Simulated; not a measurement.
**Rh_Be in Be3N2 (P6_3/mmc), charge 0**

How does the lattice of Be3N2 (P6_3/mmc) respond to Rh_Be at charge 0, and which states lie at the filling edge? The model is a cell of 120 host atoms with 1 Be taken out and 1 Rh put in.

Calculated with an electronic-structure code; plane-wave PAW DFT, PBEsol and r2SCAN; relaxation and single points of a defect supercell.

## (1) Set-up

The cell holds 120 atoms: 71 Be, 48 N and 1 Rh. Cell: a = 9.829 Å, b = 9.829 Å, c = 9.710 Å, α = 90.0°, β = 90.0°, γ = 120.0°. It derives from Be3N2 (space group P6_3/mmc). Nearest the centre at fractional (0.500, 0.500, 0.750): Rh106 at 0.00 Å, N118 at 1.64 Å, N119 at 1.64 Å, N30 at 1.64 Å, Be94 at 2.34 Å, Be97 at 2.34 Å, Be9 at 2.34 Å, Be6 at 2.34 Å.

Known beforehand: the electronic dielectric constant, (4.54, 4.54, 5.47), and the static one, (11.71, 11.71, 32.82), computed on the host (DFPT, PBEsol).

The cell's shortest repeat is 9.7 Å.

Spin is on, and the cell's moment is fixed at 1 μB.

## (2) Geometry, PBEsol

Random displacements of about 0.05 Å break the site symmetry at the start, so that the relaxation can reach a distorted minimum if there is one. Forces are taken at one point at (¼, ¼, ¼). The electron count is odd, so at least one spin is unpaired; this run locks the moment at 1 μB.

q0_M1.relax/input.yaml

```yaml
crystal:
  lattice:
    - [8.51188336, 4.91433815, 0.0]
    - [-8.51188336, 4.91433815, 0.0]
    - [0.0, 0.0, 9.71005664]
  atoms:
    - { symbol: Be, position: [0.0, 0.33333333, 0.07824696] }
    - { symbol: Be, position: [0.16666667, 0.16666667, 0.07824696] }
    - { symbol: Be, position: [0.33333333, 0.0, 0.07824696] }
    - { symbol: Be, position: [0.0, 0.16666667, 0.57824696] }
    - { symbol: Be, position: [0.16666667, 0.0, 0.57824696] }
    - { symbol: Be, position: [0.33333333, 0.33333333, 0.57824696] }
    - { symbol: Be, position: [0.0, 0.16666667, 0.92175304] }
    - { symbol: Be, position: [0.16666667, 0.0, 0.92175304] }
    - { symbol: Be, position: [0.33333333, 0.33333333, 0.92175304] }
    - { symbol: Be, position: [0.0, 0.33333333, 0.42175304] }
    - { symbol: Be, position: [0.16666667, 0.16666667, 0.42175304] }
    - { symbol: Be, position: [0.33333333, 0.0, 0.42175304] }
    - { symbol: Be, position: [0.0, 0.0, 0.25] }
    - { symbol: Be, position: [0.16666667, 0.33333333, 0.25] }
    - { symbol: Be, position: [0.33333333, 0.16666667, 0.25] }
    - { symbol: Be, position: [0.0, 0.0, 0.75] }
    - { symbol: Be, position: [0.16666667, 0.33333333, 0.75] }
    - { symbol: Be, position: [0.33333333, 0.16666667, 0.75] }
    - { symbol: "N", position: [0.0, 0.0, 0.0] }
    - { symbol: "N", position: [0.16666667, 0.33333333, 0.0] }
    - { symbol: "N", position: [0.33333333, 0.16666667, 0.0] }
    - { symbol: "N", position: [0.0, 0.0, 0.5] }
    - { symbol: "N", position: [0.16666667, 0.33333333, 0.5] }
    - { symbol: "N", position: [0.33333333, 0.16666667, 0.5] }
    - { symbol: "N", position: [0.0, 0.33333333, 0.25] }
    - { symbol: "N", position: [0.16666667, 0.16666667, 0.25] }
    - { symbol: "N", position: [0.33333333, 0.0, 0.25] }
    - { symbol: "N", position: [0.0, 0.16666667, 0.75] }
    - { symbol: "N", position: [0.16666667, 0.0, 0.75] }
    - { symbol: "N", position: [0.33333333, 0.33333333, 0.75] }
    - { symbol: Be, position: [0.0, 0.83333333, 0.07824696] }
    - { symbol: Be, position: [0.16666667, 0.66666667, 0.07824696] }
    - { symbol: Be, position: [0.33333333, 0.5, 0.07824696] }
    - { symbol: Be, position: [0.0, 0.66666667, 0.57824696] }
    - { symbol: Be, position: [0.16666667, 0.5, 0.57824696] }
    - { symbol: Be, position: [0.33333333, 0.83333333, 0.57824696] }
    - { symbol: Be, position: [0.0, 0.66666667, 0.92175304] }
    - { symbol: Be, position: [0.16666667, 0.5, 0.92175304] }
    - { symbol: Be, position: [0.33333333, 0.83333333, 0.92175304] }
    - { symbol: Be, position: [0.0, 0.83333333, 0.42175304] }
    - { symbol: Be, position: [0.16666667, 0.66666667, 0.42175304] }
    - { symbol: Be, position: [0.33333333, 0.5, 0.42175304] }
    - { symbol: Be, position: [0.0, 0.5, 0.25] }
    - { symbol: Be, position: [0.16666667, 0.83333333, 0.25] }
    - { symbol: Be, position: [0.33333333, 0.66666667, 0.25] }
    - { symbol: Be, position: [0.0, 0.5, 0.75] }
    - { symbol: Be, position: [0.16666667, 0.83333333, 0.75] }
    - { symbol: Be, position: [0.33333333, 0.66666667, 0.75] }
    - { symbol: "N", position: [0.0, 0.5, 0.0] }
    - { symbol: "N", position: [0.16666667, 0.83333333, 0.0] }
    - { symbol: "N", position: [0.33333333, 0.66666667, 0.0] }
    - { symbol: "N", position: [0.0, 0.5, 0.5] }
    - { symbol: "N", position: [0.16666667, 0.83333333, 0.5] }
    - { symbol: "N", position: [0.33333333, 0.66666667, 0.5] }
    - { symbol: "N", position: [0.0, 0.83333333, 0.25] }
    - { symbol: "N", position: [0.16666667, 0.66666667, 0.25] }
    - { symbol: "N", position: [0.33333333, 0.5, 0.25] }
    - { symbol: "N", position: [0.0, 0.66666667, 0.75] }
    - { symbol: "N", position: [0.16666667, 0.5, 0.75] }
    - { symbol: "N", position: [0.33333333, 0.83333333, 0.75] }
    - { symbol: Be, position: [0.5, 0.33333333, 0.07824696] }
    - { symbol: Be, position: [0.66666667, 0.16666667, 0.07824696] }
    - { symbol: Be, position: [0.83333333, 0.0, 0.07824696] }
    - { symbol: Be, position: [0.5, 0.16666667, 0.57824696] }
    - { symbol: Be, position: [0.66666667, 0.0, 0.57824696] }
    - { symbol: Be, position: [0.83333333, 0.33333333, 0.57824696] }
    - { symbol: Be, position: [0.5, 0.16666667, 0.92175304] }
    - { symbol: Be, position: [0.66666667, 0.0, 0.92175304] }
    - { symbol: Be, position: [0.83333333, 0.33333333, 0.92175304] }
    - { symbol: Be, position: [0.5, 0.33333333, 0.42175304] }
    - { symbol: Be, position: [0.66666667, 0.16666667, 0.42175304] }
    - { symbol: Be, position: [0.83333333, 0.0, 0.42175304] }
    - { symbol: Be, position: [0.5, 0.0, 0.25] }
    - { symbol: Be, position: [0.66666667, 0.33333333, 0.25] }
    - { symbol: Be, position: [0.83333333, 0.16666667, 0.25] }
    - { symbol: Be, position: [0.5, 0.0, 0.75] }
    - { symbol: Be, position: [0.66666667, 0.33333333, 0.75] }
    - { symbol: Be, position: [0.83333333, 0.16666667, 0.75] }
    - { symbol: "N", position: [0.5, 0.0, 0.0] }
    - { symbol: "N", position: [0.66666667, 0.33333333, 0.0] }
    - { symbol: "N", position: [0.83333333, 0.16666667, 0.0] }
    - { symbol: "N", position: [0.5, 0.0, 0.5] }
    - { symbol: "N", position: [0.66666667, 0.33333333, 0.5] }
    - { symbol: "N", position: [0.83333333, 0.16666667, 0.5] }
    - { symbol: "N", position: [0.5, 0.33333333, 0.25] }
    - { symbol: "N", position: [0.66666667, 0.16666667, 0.25] }
    - { symbol: "N", position: [0.83333333, 0.0, 0.25] }
    - { symbol: "N", position: [0.5, 0.16666667, 0.75] }
    - { symbol: "N", position: [0.66666667, 0.0, 0.75] }
    - { symbol: "N", position: [0.83333333, 0.33333333, 0.75] }
    - { symbol: Be, position: [0.5, 0.83333333, 0.07824696] }
    - { symbol: Be, position: [0.66666667, 0.66666667, 0.07824696] }
    - { symbol: Be, position: [0.83333333, 0.5, 0.07824696] }
    - { symbol: Be, position: [0.5, 0.66666667, 0.57824696] }
    - { symbol: Be, position: [0.66666667, 0.5, 0.57824696] }
    - { symbol: Be, position: [0.83333333, 0.83333333, 0.57824696] }
    - { symbol: Be, position: [0.5, 0.66666667, 0.92175304] }
    - { symbol: Be, position: [0.66666667, 0.5, 0.92175304] }
    - { symbol: Be, position: [0.83333333, 0.83333333, 0.92175304] }
    - { symbol: Be, position: [0.5, 0.83333333, 0.42175304] }
    - { symbol: Be, position: [0.66666667, 0.66666667, 0.42175304] }
    - { symbol: Be, position: [0.83333333, 0.5, 0.42175304] }
    - { symbol: Be, position: [0.5, 0.5, 0.25] }
    - { symbol: Be, position: [0.66666667, 0.83333333, 0.25] }
    - { symbol: Be, position: [0.83333333, 0.66666667, 0.25] }
    - { symbol: Rh, position: [0.5, 0.5, 0.75], spin: 1.0 }
    - { symbol: Be, position: [0.66666667, 0.83333333, 0.75] }
    - { symbol: Be, position: [0.83333333, 0.66666667, 0.75] }
    - { symbol: "N", position: [0.5, 0.5, 0.0] }
    - { symbol: "N", position: [0.66666667, 0.83333333, 0.0] }
    - { symbol: "N", position: [0.83333333, 0.66666667, 0.0] }
    - { symbol: "N", position: [0.5, 0.5, 0.5] }
    - { symbol: "N", position: [0.66666667, 0.83333333, 0.5] }
    - { symbol: "N", position: [0.83333333, 0.66666667, 0.5] }
    - { symbol: "N", position: [0.5, 0.83333333, 0.25] }
    - { symbol: "N", position: [0.66666667, 0.66666667, 0.25] }
    - { symbol: "N", position: [0.83333333, 0.5, 0.25] }
    - { symbol: "N", position: [0.5, 0.66666667, 0.75] }
    - { symbol: "N", position: [0.66666667, 0.5, 0.75] }
    - { symbol: "N", position: [0.83333333, 0.83333333, 0.75] }
  host:
    repeats: [2, 2, 1]
    atoms:
      - { symbol: Be, position: [0.0, 0.66666667, 0.07824696] }
      - { symbol: Be, position: [0.33333333, 0.33333333, 0.07824696] }
      # ... 28 more atoms of the perfect host
basis:
  ecutwfc: 420
  xc_grid: 2
hamiltonian:
  xc: pbesol
kpoints:
  mp_grid: { grid: [1, 1, 1], shift: [0.25, 0.25, 0.25] }
magnetization:
  spin_polarized: true
  initial_magnetization: 1
  spin_locking: { lock_magnetization: hard }
scf:
  occupations: { method: fixed }
  max_iter: 80
output:
  forces: true
  charged_corrections:
    epsilon: [4.54, 4.54, 5.47]
    static_epsilon: [11.71, 11.71, 32.82]
    defect_position: [0.5, 0.5, 0.75]
relax:
  f_tol: 0.02
  max_steps: 80
  random_displacement: { amplitude: 0.05, seed: 6995 }
checkpoint:
  write: "../q0_M1.relax.run"
  compress: false
  write_wavefunctions: true
  write_every: 100000
```

The run is started by

```sh
$ dft run input.yaml --threads 8 --pin off --max-ram 22609MiB --backend cpu --events-out ev --progress --plain --runs-dir out
```

Numbers of over 12 decimals in the logs are rounded to 6 here.

Output:

```text
[... repeated set-up lines and file paths are left out, and long positions are rounded to six places ...]
Engine: dft, aarch64-unknown-linux-gnu
Pseudopotentials: kind: paw
Pseudopotential: Be, paw, valence charge 2, recommended cutoff 420 eV (normal), Be.paw
Pseudopotential: N, paw, valence charge 5, recommended cutoff 420 eV (normal), N.paw
Pseudopotential: Rh, paw, valence charge 17, recommended cutoff 420 eV (normal), Rh.paw
Functional definition: PBEsol
  exchange = pbesol_x
  correlation = pbesol_c
Crystal: 120 atoms, lattice volume = 812.349 Å³
Basis set: ecut = 420 eV, 15933 PW (Γ), exchange–correlation on 144×144×144 points (8 copies of the dense FFT grid, shifted against one another)
Bands: 320, of which v1, the nominal top of the filled ones, is band 200 counted from 1 (199 counted from 0)
Symmetry: 1 space group operations
k-points: 1
Non-local potential: Be, projectors of the file, l = 0: 2, l = 1: 2, l = 2: 1
Non-local potential: N, projectors of the file, l = 0: 2, l = 1: 2, l = 2: 1
Non-local potential: Rh, projectors of the file, l = 0: 3, l = 1: 2, l = 2: 2, l = 3: 1
PAW form: soft (Blöchl's): semilocal exchange-correlation on the pseudo side does not see the compensation charge
PAW frozen core: Be, regenerated for the run's functional, and the local potential with it (the file was generated under x = pbe(κ = 0.804, μ = 0.219515), c = pbe(β = 0.066725))
PAW frozen core: N, regenerated for the run's functional, and the local potential with it (the file was generated under x = pbe(κ = 0.804, μ = 0.219515), c = pbe(β = 0.066725))
PAW frozen core: Rh, regenerated for the run's functional, and the local potential with it (the file was generated under x = pbe(κ = 0.804, μ = 0.219515), c = pbe(β = 0.066725))
PAW one-centre angular grid: Be, 110 points (default); XC on 64 Gauss nodes
PAW one-centre angular grid: N, 110 points (default); XC on 64 Gauss nodes
PAW one-centre angular grid: Rh, 590 points (default); XC on 64 Gauss nodes
Initial density: superposition of atomic densities (chi_scale 0.1, normalization cell, long waves kept (reshape's long-wave potential 0.24 eV rms))
Starting moments: Σ|m| = 1 μB on 1 of 120 sites
Initial wavefunctions: pseudopotential atomic-orbital guess
Functional: x = pbesol(κ = 0.804, μ = 0.123457), c = pbesol(β = 0.046)
SCF iter   1: F=—  HF=-31078.353821 eV  |F-HF|=—  |Δ(HF+E_count)|=         —  Δρ=6.08e-2 (↑6.06e-2 ↓6.08e-2)  dr2=1.33e2  dr2_m=3.60e-1  M=1.000 μB ∫|m|=1.050 μB  β_m=0.30  ethr=3.10e-3  ⟨swp⟩=6.0  Hψ=2346  notcnv=0  defer=232
preconditioner: auto → Resta (q_TF=auto, 2.423 Å⁻¹)  ε∞=3.5  [insulator: Δε(μ)=0.191 eV  Ē_g=16.316 eV  n_scr=198 (ndim 8)  ℏωp=25.8 eV  f_vac=0.000  ε∞_Penn≈3.5]
spin=Collinear: Resta preconditioning applied to the charge; magnetization (m = ρ↑ − ρ↓) channel mixes plain (no charge-response kernel on spin).
SCF iter   2: F=—  HF=-31047.594077 eV  |F-HF|=—  |Δ(HF+E_count)|=    3.08e1  Δρ=3.21e-2 (↑3.17e-2 ↓3.21e-2)  dr2=3.63e1  dr2_m=1.86e-1  M=1.000 μB ∫|m|=1.051 μB  β_m=0.45  ethr=3.10e-3  ⟨swp⟩=3.0  Hψ=1056  notcnv=0  defer=235
SCF iter   3: F=—  HF=-31037.937432 eV  |F-HF|=—  |Δ(HF+E_count)|=    9.66e0  Δρ=1.23e-2 (↑1.23e-2 ↓1.23e-2)  dr2=2.99e0  dr2_m=3.13e-2  M=1.000 μB ∫|m|=1.060 μB  β_m=0.71  ethr=3.10e-3  ⟨swp⟩=3.0  Hψ=813  notcnv=0  defer=236
SCF iter   4: F=—  HF=-31037.517041 eV  |F-HF|=—  |Δ(HF+E_count)|=   4.20e-1  Δρ=2.78e-3 (↑2.78e-3 ↓2.78e-3)  dr2=3.76e-1  dr2_m=9.16e-4  M=1.000 μB ∫|m|=1.077 μB  β_m=0.59  ethr=7.49e-4  ⟨swp⟩=3.0  Hψ=670  notcnv=0  defer=237
SCF iter   5: F=—  HF=-31037.462501 eV  |F-HF|=—  |Δ(HF+E_count)|=   5.45e-2  Δρ=8.92e-4 (↑8.92e-4 ↓8.75e-4)  dr2=2.00e-2  dr2_m=7.09e-5  M=1.000 μB ∫|m|=1.077 μB  β_m=0.72  ethr=9.43e-5  ⟨swp⟩=3.0  Hψ=822  notcnv=0  defer=237
SCF iter   6: F=—  HF=-31037.465984 eV  |F-HF|=—  |Δ(HF+E_count)|=   3.48e-3  Δρ=3.04e-4 (↑3.04e-4 ↓3.01e-4)  dr2=2.21e-3  dr2_m=1.32e-5  M=1.000 μB ∫|m|=1.078 μB  β_m=0.82  ethr=5.02e-6  ⟨swp⟩=2.0  Hψ=1059  notcnv=0  defer=237
SCF iter   7: F=—  HF=-31037.466655 eV  |F-HF|=—  |Δ(HF+E_count)|=   6.71e-4  Δρ=1.60e-4 (↑1.60e-4 ↓1.59e-4)  dr2=6.95e-4  dr2_m=2.92e-6  M=1.000 μB ∫|m|=1.078 μB  β_m=0.70  ethr=5.54e-7  ⟨swp⟩=2.0  Hψ=802  notcnv=0  defer=237
SCF iter   8: F=—  HF=-31037.466515 eV  |F-HF|=—  |Δ(HF+E_count)|=   1.40e-4  Δρ=3.00e-5 (↑3.00e-5 ↓2.47e-5)  dr2=1.49e-5  dr2_m=7.46e-7  M=1.000 μB ∫|m|=1.078 μB  β_m=0.82  ethr=1.74e-7  ⟨swp⟩=2.0  Hψ=799  notcnv=0  defer=237
SCF iter   9: F=—  HF=-31037.466519 eV  |F-HF|=—  |Δ(HF+E_count)|=   4.14e-6  Δρ=1.10e-5 (↑1.10e-5 ↓7.84e-6)  dr2=2.10e-6  dr2_m=1.37e-7  M=1.000 μB ∫|m|=1.078 μB  β_m=0.78  ethr=2.51e-9  ⟨swp⟩=3.0  Hψ=1446  notcnv=0
SCF iter  10: F=-31037.466519 eV  HF=-31037.466519 eV  |F-HF|=1.73e-7  |Δ(HF+E_count)|=   1.95e-7  Δρ=4.64e-6 (↑4.64e-6 ↓3.14e-6)  dr2=2.83e-7  dr2_m=3.38e-8  M=1.000 μB ∫|m|=1.078 μB  ethr=5.26e-10  ⟨swp⟩=3.0  Hψ=1341  notcnv=0
SCF 1 converged in 10 iterations: F = -31037.466519 eV  dr2 = 2.83e-7
  greatest PAW one-centre occupation: 1.002 electrons in one spin orbital (limit 2), on the Rh atom at site 105 (counted from 0), in its partial waves of l = 1
[...]
relax step  13: F+E_penalty+E_count = -31047.18822321 eV  Δ(F+E_penalty+E_count) = -1.637e-2 eV  max|allowed force component| = 4.786e-2 eV/Å  Δτ_max = 0.0984 Å  (8 SCF iters, accepted)
relax step  14: F+E_penalty+E_count = -31047.19343058 eV  Δ(F+E_penalty+E_count) = -5.207e-3 eV  max|allowed force component| = 5.613e-2 eV/Å  Δτ_max = 0.0980 Å  (7 SCF iters, dr2 threshold 1.16e-6 eV, accepted)
relax step  15: F+E_penalty+E_count = -31047.19808707 eV  Δ(F+E_penalty+E_count) = -4.656e-3 eV  max|allowed force component| = 1.495e-1 eV/Å  Δτ_max = 0.0755 Å  (8 SCF iters, dr2 threshold 1.59e-6 eV, accepted)
relax step  16: F+E_penalty+E_count = -31047.19799483 eV  Δ(F+E_penalty+E_count) = +9.224e-5 eV  max|allowed force component| = 1.248e-1 eV/Å  Δτ_max = 0.0112 Å  (5 SCF iters, dr2 threshold 2.23e-5 eV, rejected (line search))
relax step  17: F+E_penalty+E_count = -31047.19808708 eV  Δ(F+E_penalty+E_count) = -8.862e-9 eV  max|allowed force component| = 1.495e-1 eV/Å  Δτ_max = 0.0000 Å  (8 SCF iters, accepted)
relax step  18: F+E_penalty+E_count = -31047.19799320 eV  Δ(F+E_penalty+E_count) = +9.387e-5 eV  max|allowed force component| = 1.249e-1 eV/Å  Δτ_max = 0.0112 Å  (5 SCF iters, dr2 threshold 2.23e-5 eV, rejected (line search))
relax step  19: F+E_penalty+E_count = -31047.19972939 eV  Δ(F+E_penalty+E_count) = -1.642e-3 eV  max|allowed force component| = 6.291e-2 eV/Å  Δτ_max = 0.0054 Å  (7 SCF iters, accepted)
relax step  20: F+E_penalty+E_count = -31047.19515016 eV  Δ(F+E_penalty+E_count) = +4.579e-3 eV  max|allowed force component| = 2.066e-1 eV/Å  Δτ_max = 0.0420 Å  (9 SCF iters, dr2 threshold 7.01e-7 eV, rejected (line search))
relax step  21: F+E_penalty+E_count = -31047.20051166 eV  Δ(F+E_penalty+E_count) = -7.823e-4 eV  max|allowed force component| = 1.057e-1 eV/Å  Δτ_max = 0.0203 Å  (9 SCF iters, accepted)
relax step  22: F+E_penalty+E_count = -31047.20163234 eV  Δ(F+E_penalty+E_count) = -1.121e-3 eV  max|allowed force component| = 9.002e-3 eV/Å  Δτ_max = 0.0142 Å  (6 SCF iters, dr2 threshold 1.98e-6 eV, accepted)
[...]
relax step  23: F+E_penalty+E_count = -31047.20163237 eV  Δ(F+E_penalty+E_count) = -2.781e-8 eV  max|allowed force component| = 9.005e-3 eV/Å  Δτ_max = 0.0000 Å  (3 SCF iters, accepted)
NSCF: frozen V_eff on 1 k-points
the band table was solved once a step of the walk had ended and its energy, with any forces and stress, was formed, with the checks that follow a solve (3358 applications of the Hamiltonian). They found nothing against the state; [...]
SCF converged after 3 iterations
Magnetization: 1.0000 μB (200.0000 up, 199.0000 down)
Absolute magnetization: 1.0826 μB (∫|ρ↑−ρ↓|, with the PAW one-centre terms)
Spin contamination: 0.0016 ħ² per cell (⟨S²⟩ above its minimum at these occupations)
Per-site moments (μB) at R_I (Å): [(-1.1402582633584979e-5, 0.683596), (9.273854165640944e-6, 0.684668), (-1.2757699663113931e-5, 0.686196), [... 117 left out ...]
Free energy (F): -31047.201632 eV
Harris-Foulkes:  -31047.201632 eV  (|F-HF|=1.28e-8)
Internal energy: -31047.201632 eV  (E = F + TS)
E sigma→0 (E₀):  -31047.201632 eV
Fermi energy:    9.683145 (↑ 9.573187, ↓ 9.683145) eV
--- Per-component energies (eV) ---
  E_band       = 481.485850
  E_kinetic    = 8545.691706
  E_local      = -12920.126938  (includes V_loc(G=0)·N_el)
  E_nonlocal   = 2878.925783
  E_hartree    = 4395.769860
  E_xc         = -4542.653697
  E_vxc        = -5498.714116  (∫ρ·V_xc dr)
  E_paw        = -13490.458362  (= ΣΔE_a)
  E_vpaw       = -1315.829546  (= ΣTr[D̂ρ^β])
  E_aug_tail   = 0.005400  (compensation charges beyond the density's cutoff)
  E_ewald      = -15916.657052
  E_core_change = 2.301668  (= ΣΔE_core)
  E_smearing   = -0.000000  (= −TS)
  E_closure    = -0.000000  (closes the sum)
  Σ components = -31047.201632   (vs F -31047.201632, Δ=0.00e0)
--- Forces (eV/Å), atoms counted from 1 ---
  atom   1  Be     0.00138474     0.00002263     0.00123252
  atom   2  Be     0.00123071     0.00135914    -0.00023992
  [... 3 atoms left out ...]
  atom   6  Be    -0.00263692     0.00231440    -0.00900459
  [... 2 atoms left out ...]
  atom   9  Be     0.00335406     0.00147610     0.00276233
  [... 20 atoms left out ...]
  atom  30  N     -0.00032699     0.00709621     0.00282228
  [... 63 atoms left out ...]
  atom  94  Be     0.00536830    -0.00282453     0.00483204
  atom  95  Be    -0.00063391    -0.00139652    -0.00326907
  [... 1 atom left out ...]
  atom  97  Be     0.00048188    -0.00076065    -0.00304970
  atom  98  Be    -0.00268008     0.00082300     0.00686898
  [... 7 atoms left out ...]
  atom 106  Rh     0.00139128    -0.00397725     0.00553215
  [... 11 atoms left out ...]
  atom 118  N     -0.00047067     0.00178544     0.00031231
  atom 119  N     -0.00465934    -0.00196558    -0.00110308
  [... 1 atom left out ...]
  max |Σ_I F_I| component: 1.85e-5 eV/Å
--- Band table (eV) ---
  k-point 0 ↑: bands = ["-69.2374", "-37.8005", "-37.6453", "-36.3969", [... 312 left out ...] "19.8187", "19.8476", "19.8869", "19.9362"]
  k-point 0 ↓: bands = ["-68.8336", "-37.2670", "-37.1209", "-36.2286", [... 312 left out ...] "19.8260", "19.8540", "19.8918", "19.9412"]
--- Relaxed structure (23 steps of the walk, 17 accepted, 0 SCFs on fresh bases) ---
  F+E_penalty+E_count = -31047.20163237 eV   max|allowed force component| = 9.005e-3 eV/Å
  atoms:
    - { symbol: Be, position: [0.005326, 0.336011, 0.079335] }
    - { symbol: Be, position: [0.162356, 0.166219, 0.079633] }
    [... 3 atoms left out ...]
    - { symbol: Be, position: [0.322716, 0.331467, 0.575857] }
    [... 2 atoms left out ...]
    - { symbol: Be, position: [0.325664, 0.324898, 0.922930] }
    [... 20 atoms left out ...]
    - { symbol: N, position: [0.295309, 0.302607, 0.749522] }
    [... 63 atoms left out ...]
    - { symbol: Be, position: [0.503482, 0.664084, 0.573335] }
    - { symbol: Be, position: [0.678680, 0.498762, 0.579344] }
    [... 1 atom left out ...]
    - { symbol: Be, position: [0.495441, 0.662169, 0.923728] }
    - { symbol: Be, position: [0.677292, 0.507735, 0.924547] }
    [... 7 atoms left out ...]
    - { symbol: Rh, position: [0.502239, 0.478023, 0.746109] }
    [... 11 atoms left out ...]
    - { symbol: N, position: [0.499080, 0.675552, 0.748742] }
    - { symbol: N, position: [0.707723, 0.506852, 0.752327] }
    [... 1 atom left out ...]
```

It took 6 min on 8 threads of Arm Neoverse V2, shared host; peak memory 3.1 GiB; 45 min of CPU time.

(Continued in part 2 of 2.)

[Logs are printed without paths, hosts, clocks, repeated set-up lines and the standing remarks that a program may print on its own settings, such as how far it seeks lower states.]

[Hosts, paths, dates, database ids (printed as entryN), source tags and the programs' standing remarks are cut or masked in the printed files.]

[A defect's name tells the site on which it was built; relaxed atoms can leave that site.]

[For some hosts the program warned that the k-mesh of the response run may be too coarse for force constants and the static dielectric constant; such warnings are not shown here.]
